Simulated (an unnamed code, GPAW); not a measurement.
# Angle-resolved view of the (111) face of Si2Ni (9-atom slab)

How far below the vacuum do the levels of the (111) face of Si2Ni (9-atom slab) lie, and where along the normal do they sit?

Calculated with the unnamed code and GPAW 26.7.0; DFT, PBE, plane-wave PAW, default files, scalar-relativistic.

## (1) The starting structure

It takes space group Fm-3m (No. 225, cubic). The conventional cell has a = 5.406 Å, b = 5.406 Å, c = 5.406 Å, α = 90.00°, β = 90.00°, γ = 90.00°. Ni has 8 Si at 2.34 Å nearest. Si has 4 Ni at 2.34 Å nearest. Farther neighbours are not listed.

## (2) The crystal that the slab is cut from

The crystal itself, as given and without relaxation, is the reference for what the surface changes.

input.yaml reads:

```yaml
crystal:
  lattice:
    - [0.0, 2.703, 2.703]
    - [2.703, 0.0, 2.703]
    - [2.703, 2.703, 0.0]
  atoms:
    - { symbol: Ni, position: [0.0, 0.0, 0.0], spin: 1.0 }
    - { symbol: Si, position: [0.75, 0.75, 0.75] }
    - { symbol: Si, position: [0.25, 0.25, 0.25] }
magnetization:
  spin_polarized: true
kpoints:
  mp_grid: { grid: [8, 8, 8] }
scf:
  occupations: { method: fermi_dirac, width: 0.05 }
  n_extra_bands: 4
hamiltonian:
  xc: pbe
  pseudopotentials: { kind: paw }
output:
  forces: true
  stress: true
```

Launch:

```
dft run input.yaml --threads 4 --pin off --max-ram 14336MiB --backend cpu --events-out ev --progress --plain --runs-dir out
```

Numbers of over 12 decimals in the logs are rounded to 6 here.

Output:

```text
Warning: the band count 17 (scf.n_extra_bands) hosts the net moment |M| = 1.0000 μB (N_el = 26) but caps the reachable moment at 2·n_bands − N_el = 8.0000 μB, below the 18 bands that the automatic rule leaves for it — a moment growing past the seed, or the majority channel's smearing tail, pins there with fewer empty majority states than that count leaves; raise or omit scf.n_extra_bands unless the cap is intended
scf.n_extra_bands = 4 over 13 filled bands (N_el = 26.0): the run solves 17 bands
Engine: dft, x86_64-unknown-linux-gnu
Pseudopotentials: kind: paw
Pseudopotential: Ni, paw, valence charge 18, recommended cutoff 420 eV (normal), Ni.paw
Pseudopotential: Si, paw, valence charge 4, recommended cutoff 420 eV (normal), Si.paw
Functional definition: PBE
  parameter kappa = 0.804
  parameter beta = 0.066725
  exchange = pbe_x(kappa = kappa, mu = beta*pi^2/3)
  correlation = pbe_c(beta = beta)
Crystal: 3 atoms, lattice volume = 39.497 Å³
Basis set: ecut = 420 eV, 749 PW (Γ), exchange–correlation on 54×54×54 points (8 copies of the dense FFT grid, shifted against one another)
Bands: 17, of which v1, the nominal top of the filled ones, is band 13 counted from 1 (12 counted from 0)
Symmetry: 48 space group operations
Space group: Fm-3m (ITA 225), of the structure as read, at distance tolerance 3.4e-5 Å
Magnetic group: BNS 225.116 (UNI 1618), of the structure as read, at distance tolerance 3.4e-5 Å
k-points: 29 of 512
Non-local potential: Ni, projectors of the file, l = 0: 3, l = 1: 2, l = 2: 3, l = 3: 1
Non-local potential: Si, projectors of the file, l = 0: 2, l = 1: 2, l = 2: 2
PAW form: soft (Blöchl's): semilocal exchange-correlation on the pseudo side does not see the compensation charge
PAW one-centre angular grid: Ni, 590 points (default); XC on 64 Gauss nodes
PAW one-centre angular grid: Si, 110 points (default); XC on 64 Gauss nodes
Initial density: superposition of atomic densities (chi_scale 0.1, normalization cell)
Starting moments: Σ|m| = 1 μB on 1 of 3 sites
Initial wavefunctions: pseudopotential atomic-orbital guess
Functional: x = pbe(κ = 0.804, μ = 0.219515), c = pbe(β = 0.066725)
SCF iter   1: F=—  HF=-7111.416519 eV  |F-HF|=—  |Δ(HF+E_count)|=         —  Δρ=9.46e-2 (↑9.46e-2 ↓4.97e-2)  dr2=1.28e0  dr2_m=1.60e0  M=0.045 μB ∫|m|=0.150 μB  β_m=0.30  ethr=3.10e-3  ⟨swp⟩=5.8  Hψ=4925  notcnv=0
Mixer restart at iter 1: flushing history
preconditioner: auto → Kerker (q_TF=auto, 2.545 Å⁻¹)  [metal: Δε(μ)=0.018 eV  Ē_g=8.117 eV  σ=0.050 eV  W_gap=0.09  n_scr=14 (ndim 8)  ℏωp=25.1 eV  f_vac=0.000  D(μ)=0.75/eV (n_scr^D=0)]
spin=Collinear: Kerker preconditioning applied to the charge; magnetization (m = ρ↑ − ρ↓) channel mixes plain (no charge-response kernel on spin).
SCF iter   2: F=—  HF=-7111.046935 eV  |F-HF|=—  |Δ(HF+E_count)|=   3.70e-1  Δρ=6.66e-2 (↑3.74e-2 ↓6.66e-2)  dr2=1.13e0  dr2_m=8.49e-1  M=0.038 μB ∫|m|=0.118 μB  β_m=0.48  ethr=3.10e-3  ⟨swp⟩=2.5  Hψ=1987  notcnv=0
SCF iter   3: F=—  HF=-7112.026332 eV  |F-HF|=—  |Δ(HF+E_count)|=   9.79e-1  Δρ=3.39e-2 (↑2.86e-2 ↓3.39e-2)  dr2=4.77e-1  dr2_m=2.88e-1  M=0.025 μB ∫|m|=0.078 μB  β_m=0.74  ethr=3.10e-3  ⟨swp⟩=2.6  Hψ=1597  notcnv=0
SCF iter   4: F=—  HF=-7112.457092 eV  |F-HF|=—  |Δ(HF+E_count)|=   4.31e-1  Δρ=1.93e-2 (↑1.42e-2 ↓1.93e-2)  dr2=4.24e-1  dr2_m=2.50e-3  M=0.002 μB ∫|m|=0.014 μB  β_m=0.73  ethr=1.84e-3  ⟨swp⟩=2.7  Hψ=2039  notcnv=0  defer=4
SCF iter   5: F=—  HF=-7112.382581 eV  |F-HF|=—  |Δ(HF+E_count)|=   7.45e-2  Δρ=7.78e-3 (↑7.02e-3 ↓7.78e-3)  dr2=4.96e-2  dr2_m=6.79e-5  M=-0.001 μB ∫|m|=0.002 μB  β_m=0.86  ethr=1.63e-3  ⟨swp⟩=2.7  Hψ=1615  notcnv=0  defer=4
SCF iter   6: F=—  HF=-7112.394519 eV  |F-HF|=—  |Δ(HF+E_count)|=   1.19e-2  Δρ=9.88e-4 (↑9.88e-4 ↓8.09e-4)  dr2=1.44e-3  dr2_m=1.16e-5  M=0.001 μB ∫|m|=0.003 μB  β_m=0.90  ethr=1.91e-4  ⟨swp⟩=2.4  Hψ=1931  notcnv=0  defer=4
SCF iter   7: F=—  HF=-7112.395339 eV  |F-HF|=—  |Δ(HF+E_count)|=   8.19e-4  Δρ=4.55e-4 (↑4.55e-4 ↓3.84e-4)  dr2=3.39e-4  dr2_m=1.53e-6  M=0.000 μB ∫|m|=0.001 μB  β_m=0.95  ethr=5.55e-6  ⟨swp⟩=2.4  Hψ=1525  notcnv=0  defer=4
SCF iter   8: F=—  HF=-7112.395495 eV  |F-HF|=—  |Δ(HF+E_count)|=   1.57e-4  Δρ=2.16e-4 (↑2.12e-4 ↓2.16e-4)  dr2=6.01e-5  dr2_m=3.10e-9  M=-0.000 μB ∫|m|=0.000 μB  β_m=0.98  ethr=1.30e-6  ⟨swp⟩=2.0  Hψ=1508  notcnv=0  defer=4
SCF iter   9: F=—  HF=-7112.395505 eV  |F-HF|=—  |Δ(HF+E_count)|=   1.01e-5  Δρ=1.13e-4 (↑1.13e-4 ↓1.04e-4)  dr2=1.43e-5  dr2_m=7.97e-9  M=-0.000 μB ∫|m|=0.000 μB  β_m=0.99  ethr=2.31e-7  ⟨swp⟩=2.1  Hψ=1377  notcnv=0  defer=4
SCF iter  10: F=—  HF=-7112.395505 eV  |F-HF|=—  |Δ(HF+E_count)|=   3.78e-7  Δρ=4.73e-6 (↑1.75e-6 ↓4.73e-6)  dr2=1.43e-8  dr2_m=1.12e-9  M=-0.000 μB ∫|m|=0.000 μB  β_m=0.98  ethr=5.49e-8  ⟨swp⟩=2.3  Hψ=1356  notcnv=0  defer=4
SCF iter  11: F=—  HF=-7112.395505 eV  |F-HF|=—  |Δ(HF+E_count)|=   1.75e-8  Δρ=1.82e-6 (↑1.82e-6 ↓4.97e-7)  dr2=1.42e-9  dr2_m=1.72e-10  M=-0.000 μB ∫|m|=0.000 μB  β_m=0.99  ethr=5.50e-11  ⟨swp⟩=2.3  Hψ=1645  notcnv=0  defer=4
SCF iter  12: F=-7112.395505 eV  HF=-7112.395505 eV  |F-HF|=5.03e-10  |Δ(HF+E_count)|=  5.01e-10  Δρ=7.88e-7 (↑7.88e-7 ↓6.05e-7)  dr2=5.66e-10  dr2_m=3.32e-12  M=-0.000 μB ∫|m|=0.000 μB  ethr=5.46e-12  ⟨swp⟩=1.5  Hψ=2711  notcnv=0
SCF 1 converged in 12 iterations: F = -7112.395505 eV  dr2 = 5.66e-10
  greatest PAW one-centre occupation: 1.000 electrons in one spin orbital (limit 2), on the Ni atom at site 0 (counted from 0), in its partial waves of l = 1
WARN: the starting moments were not kept: the SCF closed with an absolute magnetisation of 1.8e-6 μB, where they sum to 1 μB in size (1 site). That is at most 0.1 of that sum. Measured as dr2_m measures the in/out step, that magnetisation stands 3.3e-12 eV from none, at or under the dr2_threshold of 1.0e-7 eV: it is no larger than a step whose dr2_m would equal this threshold. The system may hold no moment; this SCF  [...]
SCF converged after 12 iterations
Magnetization: -0.0000 μB (13.0000 up, 13.0000 down)
Absolute magnetization: 0.0000 μB (∫|ρ↑−ρ↓|, with the PAW one-centre terms)
Spin contamination: 0.0000 ħ² per cell (⟨S²⟩ above its minimum at these occupations)
Per-site moments (μB) at R_I (Å): [(-8.297970184151951e-7, 0.965607), (-7.683854657415683e-8, 0.965607), (-7.683854655296907e-8, 0.965607)]
Free energy (F): -7112.395505 eV
Harris-Foulkes:  -7112.395505 eV  (|F-HF|=5.03e-10)
Internal energy: -7112.385078 eV  (E = F + TS)
E sigma→0 (E₀):  -7112.390292 eV
Entropy (-TS):   -0.010427 eV (-3.476 meV/atom)
Fermi energy:    13.198106 eV
--- Per-component energies (eV) ---
  E_band       = -344.495432
  E_kinetic    = 370.642024
  E_local      = -4905.087928  (includes V_loc(G=0)·N_el)
  E_nonlocal   = 679.092621
  E_hartree    = 2121.291789
  E_xc         = -199.441688
  E_vxc        = -208.720358  (∫ρ·V_xc dr)
  E_paw        = -2651.033539  (= ΣΔE_a)
  E_vpaw       = -523.003669  (= ΣTr[D̂ρ^β])
  E_aug_tail   = 0.000497  (compensation charges beyond the density's cutoff)
  E_ewald      = -2527.848854
  E_smearing   = -0.010427  (= −TS)
  E_closure    = -0.000000  (closes the sum)
  Σ components = -7112.395505   (vs F -7112.395505, Δ=0.00e0)
--- Forces (eV/Å), atoms counted from 1 ---
  atom   1  Ni    -0.00000000     0.00000000    -0.00000000
  atom   2  Si    -0.00000000     0.00000000     0.00000000
  atom   3  Si    -0.00000000     0.00000000     0.00000000
  max |Σ_I F_I| component: 5.55e-17 eV/Å
--- Stress (GPa, compression-positive) ---
        3.084455      -0.000000       0.000000
       -0.000000       3.084455       0.000000
        0.000000      -0.000000       3.084455
  P = ⅓ Tr σ = 3.0845 GPa (30.845 kbar)
```

It took 0.98 s on 4 threads of Intel Xeon 6975P-C (Granite Rapids), shared host; peak memory 0.36 GiB; 2.5 s of CPU time.

Numbers from this step:

* free energy: -7112.3955 eV
* energy at zero smearing: -7112.3903 eV
* smearing term TS: 0.01043 eV
* Fermi energy: 13.20 eV
* symmetry operations: 48
* pressure: 3.084 GPa

At this lattice the functional leaves a pressure of 3.1 GPa, which widens the bands against the functional's own equilibrium. The starting moments died away, so the state found is non-magnetic.

## (3) Relaxing the atoms

System of this step: Si2Ni. The cell holds 9 atoms: 6 Si and 3 Ni. Its edges and angles: a = 3.823 Å, b = 3.823 Å, c = 20.803 Å, α = 90.0°, β = 90.0°, γ = 60.0°. It derives from Si2Ni. How the cell was made: stoichiometric; both faces alike. Regions: L1, 1 atom (1 Si); L2, 1 atom (1 Ni); L3, 1 atom (1 Si); mid, 3 atoms (2 Si and 1 Ni); rest, 3 atoms (2 Si and 1 Ni). Vacuum lies along c.

The cut or typed positions aren't at rest, and spectra shift with geometry, so the relaxation comes first. 3 atoms are held to stand for the bulk.

input.yaml reads:

```yaml
crystal:
  lattice:
    - [3.8226192591, 0.0, 0.0]
    - [1.9113096295, 3.3104853874, 0.0]
    - [0.0, 0.0, 20.8028888881]
  atoms:
    - { symbol: Si, position: [0.666666667, 0.666666667, 0.687543397] }
    - { symbol: Ni, position: [0.0, 1.0, 0.650034717], spin: 1.0 }
    - { symbol: Si, position: [0.333333333, 0.333333333, 0.612526038] }
    - { symbol: Si, position: [0.0, 0.0, 0.537508679] }
    - { symbol: Ni, position: [0.333333333, 0.333333333, 0.5], spin: 1.0 }
    - { symbol: Si, position: [0.666666667, 0.666666667, 0.462491321] }
    - { symbol: Si, position: [0.333333333, 0.333333333, 0.387473962] }
    - { symbol: Ni, position: [0.666666667, 0.666666667, 0.349965283], spin: 1.0 }
    - { symbol: Si, position: [0.0, 1.0, 0.312456603] }
magnetization:
  spin_polarized: true
kpoints:
  mp_grid: { grid: [12, 12, 1] }
scf:
  occupations: { method: fermi_dirac, width: 0.05 }
  n_extra_bands: 9
hamiltonian:
  xc: pbe
  pseudopotentials: { kind: paw }
output:
  forces: true
  write_potential: true
  volumetric_format: []
relax:
  f_tol: 0.03
  max_steps: 45
  constraints: [{ sites: [3, 4, 5] }]
```

Output:

```text
[...]
Crystal: 9 atoms, lattice volume = 263.255 Å³
Basis set: ecut = 420 eV, 5169 PW (Γ), exchange–correlation on 54×54×288 points (8 copies of the dense FFT grid, shifted against one another)
Bands: 48, of which v1, the nominal top of the filled ones, is band 39 counted from 1 (38 counted from 0)
Symmetry: 12 space group operations
[...]
k-points: 19 of 144
[...]
Starting moments: Σ|m| = 3 μB on 3 of 9 sites
[...]
SCF iter   1: F=—  HF=-21330.610980 eV  |F-HF|=—  |Δ(HF+E_count)|=         —  Δρ=3.83e-2 (↑3.83e-2 ↓2.50e-2)  dr2=5.65e0  dr2_m=1.64e0  M=0.559 μB ∫|m|=1.903 μB  β_m=0.30  ethr=3.10e-3  ⟨swp⟩=11.7  Hψ=9964  notcnv=0
[...]
spin=Collinear: LDOS preconditioning applied to the charge; magnetization (m = ρ↑ − ρ↓) channel mixes plain (no charge-response kernel on spin).
SCF iter   2: F=—  HF=-21331.601269 eV  |F-HF|=—  |Δ(HF+E_count)|=   9.90e-1  Δρ=2.44e-2 (↑2.44e-2 ↓2.34e-2)  dr2=1.84e0  dr2_m=1.12e0  M=0.571 μB ∫|m|=1.575 μB  β_m=0.62  ethr=3.10e-3  ⟨swp⟩=2.4  Hψ=2508  notcnv=0  defer=66
[...]
SCF iter  14: F=-21335.568721 eV  HF=-21335.568721 eV  |F-HF|=7.34e-9  |Δ(HF+E_count)|=   2.50e-8  Δρ=1.09e-6 (↑1.09e-6 ↓9.05e-7)  dr2=1.04e-8  dr2_m=6.03e-10  M=0.000 μB ∫|m|=0.000 μB  ethr=3.86e-11  ⟨swp⟩=8.0  Hψ=13758  notcnv=0
[...]
SCF 1 converged in 14 iterations: F = -21335.568721 eV  dr2 = 1.04e-8
[...]
relax step   1: F+E_penalty+E_count = -21335.56872140 eV  Δ(F+E_penalty+E_count) = +0.000e0 eV  max|allowed force component| = 6.458e-1 eV/Å  Δτ_max = 0.0000 Å  (14 SCF iters, dr2 threshold 2.25e-5 eV, accepted)
[...]
Starting moments: Σ|m| = 3 μB on 3 of 9 sites; this step starts from the density that it was given
[...]
iter 1 solved again at ethr=2.55e-5 eV; its pass at ethr=3.10e-3 eV (dr2=1.99e-2 eV) is discarded
[...]
SCF iter   6: F=-21335.632814 eV  HF=-21335.632816 eV  |F-HF|=1.46e-6  |Δ(HF+E_count)|=   5.50e-6  Δρ=1.13e-5 (↑1.13e-5 ↓1.12e-5)  dr2=2.06e-6  dr2_m=8.79e-9  M=-0.000 μB ∫|m|=0.000 μB  ethr=1.61e-8  ⟨swp⟩=10.8  Hψ=15986  notcnv=0
the starting moments were not kept: the SCF closed with an absolute magnetisation of 9.8e-5 μB, where they sum to 3 μB in size (3 sites). That is at most 0.1 of that sum. Measured as dr2_m measures the in/out step, that magnetisation stands 1.3e-9 eV from none, at or under the dr2_threshold of 2.6e-5 eV: it is no larger than a step whose dr2_m would equal this threshold.
SCF 2 converged in 6 iterations: F = -21335.632814 eV  dr2 = 2.06e-6
relax step   2: F+E_penalty+E_count = -21335.63281410 eV  Δ(F+E_penalty+E_count) = -6.409e-2 eV  max|allowed force component| = 2.779e-1 eV/Å  Δτ_max = 0.0667 Å  (6 SCF iters, dr2 threshold 2.61e-5 eV, accepted)
SCF iter   1: F=—  HF=-21335.641197 eV  |F-HF|=—  |Δ(HF+E_count)|=         —  Δρ=5.76e-4 (↑5.76e-4 ↓5.76e-4)  dr2=2.37e-3  dr2_m=2.76e-5  M=-0.000 μB ∫|m|=0.000 μB  β_m=0.65  ethr=3.09e-5  ⟨swp⟩=3.8  Hψ=4474  notcnv=0  defer=72
[...]
SCF iter   5: F=-21335.640928 eV  HF=-21335.640928 eV  |F-HF|=5.96e-8  |Δ(HF+E_count)|=   1.25e-5  Δρ=1.33e-5 (↑1.31e-5 ↓1.33e-5)  dr2=2.75e-6  dr2_m=4.45e-10  M=-0.000 μB ∫|m|=0.000 μB  ethr=6.19e-9  ⟨swp⟩=10.8  Hψ=16905  notcnv=0
[...]
SCF 3 converged in 5 iterations: F = -21335.640928 eV  dr2 = 2.75e-6
relax step   3: F+E_penalty+E_count = -21335.64092816 eV  Δ(F+E_penalty+E_count) = -8.114e-3 eV  max|allowed force component| = 3.728e-2 eV/Å  Δτ_max = 0.0186 Å  (5 SCF iters, dr2 threshold 4.83e-6 eV, accepted)
SCF iter   1: F=—  HF=-21335.641098 eV  |F-HF|=—  |Δ(HF+E_count)|=         —  Δρ=1.67e-4 (↑1.51e-4 ↓1.67e-4)  dr2=1.55e-4  dr2_m=3.01e-5  M=0.000 μB ∫|m|=0.000 μB  β_m=0.65  ethr=3.18e-6  ⟨swp⟩=2.7  Hψ=3885  notcnv=0  defer=71
[...]
SCF iter   7: F=-21335.641185 eV  HF=-21335.641185 eV  |F-HF|=3.69e-9  |Δ(HF+E_count)|=   5.39e-9  Δρ=1.11e-6 (↑1.11e-6 ↓1.09e-6)  dr2=7.87e-9  dr2_m=9.53e-12  M=0.000 μB ∫|m|=0.000 μB  ethr=9.87e-11  ⟨swp⟩=8.1  Hψ=13154  notcnv=0
[...]
SCF 4 converged in 7 iterations: F = -21335.641185 eV  dr2 = 7.87e-9
relax step   4: F+E_penalty+E_count = -21335.64118501 eV  Δ(F+E_penalty+E_count) = -2.568e-4 eV  max|allowed force component| = 9.057e-3 eV/Å  Δτ_max = 0.0061 Å  (7 SCF iters, accepted)
NSCF: frozen V_eff on 19 k-points
the band table was solved once a step of the walk had ended and its energy, with any forces and stress, was formed, with the checks that follow a solve (10583 applications of the Hamiltonian). They found nothing against the state; the energy, forces and stress were not computed again (output.eigenvalues in the input reference)
WARN: The output density's exchange-correlation potential varies sharply where the density is thin. Do not read a vacuum level from v_tot or v_xc, or from such a field of the output density. On a cell that repeats whose density bears no net charge and no dipole along the vacuum's axis use v_es (v_loc + v_h of the components); under efield.dipole_correction with no amplitude use v_es + v_field, which holds any externa [...]
SCF converged after 7 iterations
Magnetization: 0.0000 μB (39.0000 up, 39.0000 down)
Absolute magnetization: 0.0000 μB (∫|ρ↑−ρ↓|, with the PAW one-centre terms)
[...]
Per-site moments (μB) at R_I (Å): [(-6.337319344710526e-8, 0.957272), (2.5821176726268216e-7, 0.957272), (4.1210164271598314e-9, 0.958302), (2.5348780061199795e-8, 0.959480), (5.305654499963619e-7, 0.965607), (2.5348780569469704e-8, 0.959480), (4.12101575396141e-9, 0.958302), (2.5821176758651794e-7, 0.957272), (-6.337319317040234e-8, 0.957272)]
Free energy (F): -21335.641185 eV
[...]
Internal energy: -21335.611361 eV  (E = F + TS)
E sigma→0 (E₀):  -21335.626273 eV
Entropy (-TS):   -0.029824 eV (-3.314 meV/atom)
Fermi energy:    3.461941 eV
[...]
--- Forces (eV/Å), atoms counted from 1 ---
  atom   1  Si     0.00000000     0.00000000    -0.00482487
  atom   2  Ni     0.00000000     0.00000000    -0.00905713
  atom   3  Si     0.00000000     0.00000000     0.00379014
  atom   4  Si     0.00000000     0.00000000     0.14371825
  atom   5  Ni     0.00000000    -0.00000000     0.00000000
  atom   6  Si    -0.00000000     0.00000000    -0.14371825
  atom   7  Si    -0.00000000    -0.00000000    -0.00379014
  atom   8  Ni    -0.00000000     0.00000000     0.00905713
  atom   9  Si    -0.00000000    -0.00000000     0.00482487
  max |Σ_I F_I| component: 5.55e-17 eV/Å
--- Band table (eV; the first three rows and the last of 38) ---
  k-point 0 ↑: bands = [... 35 lower, 3.9401, 3.9401, 4.2353, 4.6551, 5.0966, 5.1689, 5.1689, 5.3955, ... 5 higher]
  k-point 1 ↑: bands = [... 35 lower, 3.0874, 3.6161, 4.2888, 4.3444, 4.6744, 4.8666, 4.9852, 5.1935, ... 5 higher]
  k-point 2 ↑: bands = [... 35 lower, 2.2892, 2.9641, 2.9709, 3.8949, 4.0059, 4.4605, 4.7305, 5.5760, ... 5 higher]
  k-point 18 ↓: bands = [... 35 lower, 0.7522, 1.4736, 2.3281, 2.3281, 3.1276, 3.1276, 4.9811, 5.7237, ... 5 higher]
--- Relaxed structure (4 steps of the walk, 4 accepted, 0 SCFs on fresh bases) ---
  F+E_penalty+E_count = -21335.64118501 eV   max|allowed force component| = 9.057e-3 eV/Å
  atoms:
    - { symbol: Si, position: [0.666667, 0.666667, 0.683806] }
    - { symbol: Ni, position: [0.0, 1.000000, 0.649321] }
    - { symbol: Si, position: [0.333333, 0.333333, 0.614449] }
    - { symbol: Si, position: [0.0, 0.0, 0.537509] }
    - { symbol: Ni, position: [0.333333, 0.333333, 0.5] }
    - { symbol: Si, position: [0.666667, 0.666667, 0.462491321] }
    - { symbol: Si, position: [0.333333, 0.333333, 0.385551] }
    - { symbol: Ni, position: [0.666667, 0.666667, 0.350679] }
    - { symbol: Si, position: [0.0, 1.000000, 0.316194] }
```

Elapsed: 26 s, on 4 threads; peak memory 0.92 GiB; 93 s of CPU time.

Relaxation path:

| step | energy less that of the first step (eV) | largest force component (eV/Å) |
| --- | --- | --- |
| 1 | 0.0000 | 0.6458 |
| 2 | -0.0641 | 0.2779 |
| 3 | -0.0722 | 0.0373 |
| 4 | -0.0725 | 0.0091 |

The run keeps the 12 symmetry operations that it works with, so distortions that break them were not tested.

The atoms that moved most (Å):

| atom | dx | dy | dz | length |
| --- | --- | --- | --- | --- |
| Si1 | 0.000 | 0.000 | -0.078 | 0.078 |
| Si9 | 0.000 | 0.000 | 0.078 | 0.078 |
| Si7 | 0.000 | 0.000 | -0.040 | 0.040 |
| Si3 | 0.000 | 0.000 | 0.040 | 0.040 |
| Ni2 | 0.000 | 0.000 | -0.015 | 0.015 |
| Ni8 | 0.000 | 0.000 | 0.015 | 0.015 |

This step gave:

```
free energy               : -21335.6412 eV
energy at zero smearing   : -21335.6263 eV
smearing term TS          : 0.02982 eV
Fermi energy              : 3.462 eV
symmetry operations       : 12
work function, upper face : 4.466 eV
work function, lower face : 4.466 eV
```

The relaxation ends 8.1 meV an atom lower, with a largest force component of 0.0091 eV/Å on the free atoms. The starting moments have collapsed: the run ends non-magnetic.

(Continued in part 2 of 3.)

[Logs are printed without paths, hosts, clocks, repeated set-up lines and the standing remarks that a program may print on its own settings, such as how far it seeks lower states.]

[Hosts, paths, dates, database ids (printed as entryN), source tags and the programs' standing remarks are cut or masked in the printed files.]

[Maps of the electrostatic potential energy from the unnamed code leave out the sawtooth potential of an applied field or a dipole correction, so their vacuum need not be flat; work functions include it.]
